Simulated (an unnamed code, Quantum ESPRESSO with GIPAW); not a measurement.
# Working through the 17O shielding tensor of TiO2 (Rutile)

A GIPAW calculation (PBEsol, plane-wave PAW, Quantum ESPRESSO with GIPAW in a patched development version; no macroscopic shape term) gives this shielding tensor, in ppm and Cartesian axes, for one O site of TiO2 (Rutile) (atom 3; bound to Ti3; site symmetry m2m):

```
   -393.56      -93.12        0.00
    -93.12     -393.56        0.00
      0.00        0.00     -381.44
```

The cell is the P4_2/mnm form of a database entry, static and at 0 K.

**Task.** Find the isotropic shielding, the principal values, span and skew, and the reduced anisotropy and asymmetry.

1. The isotropic value is a third of the trace: (-393.56 − 393.56 − 381.44) / 3 = -389.5 ppm.

2. Line positions depend to first order on the symmetric part alone, (σ + σᵀ)/2, which here differs from the tensor by rounding at most. Less the isotropic value it is

```
     -4.04      -93.12        0.00
    -93.12       -4.04        0.00
      0.00        0.00        8.08
```

3. For this traceless matrix D, let p = tr(D²)/6 = 2907 and q = det(D)/2 = -34966. With φ = arccos(q / p^(3/2)) / 3 = 34.30°, the eigenvalues are 2√p cos(φ + 120°·m): 89.1, 8.1 and -97.2. So σ11 = -486.7, σ22 = -381.4 and σ33 = -300.4 ppm.

4. Span Ω = σ33 − σ11 = 186.2 ppm. Skew κ = 3(σ_iso − σ22)/Ω = -0.13.

5. In the Haeberlen order, zz is the value farthest from σ_iso (-486.7), yy the nearest (-381.4). The reduced anisotropy is σ_zz − σ_iso = -97.2 ppm and η = (σ_yy − σ_xx)/(σ_zz − σ_iso) = 0.83.

6. From the shielding alone, a static powder pattern of a rigid site is 186.2 ppm wide, with its peak 81.0 ppm from the most shielded edge; the quadrupolar coupling of this nucleus reshapes it and can swamp it.

Measured cost of this study's runs, whether or not they are used above (PBEsol, TiO2, 6 atoms, k-mesh 6×6×9, cutoff 60 Ry), all on 4 MPI ranks of Arm Neoverse V1, shared host:

| program | run | wall time |
| --- | --- | --- |
| Quantum ESPRESSO's pw.x | SCF | 2 min |
| Quantum ESPRESSO's gipaw.x | NMR shieldings | 10 min |

Each time is that of one step. Some steps read the files of earlier runs, which need not all be listed here.

[Banner, clock, file and message-heading lines were taken out of the pw.x and gipaw.x logs.]

[Logs are printed without paths, hosts, clocks, repeated set-up lines and the standing remarks that a program may print on its own settings, such as how far it seeks lower states.]

[Hosts, paths, dates, database ids (printed as entryN), source tags and the programs' standing remarks are cut or masked in the printed files.]

[This study's Quantum ESPRESSO runs used a patched development version (8.0dev).]
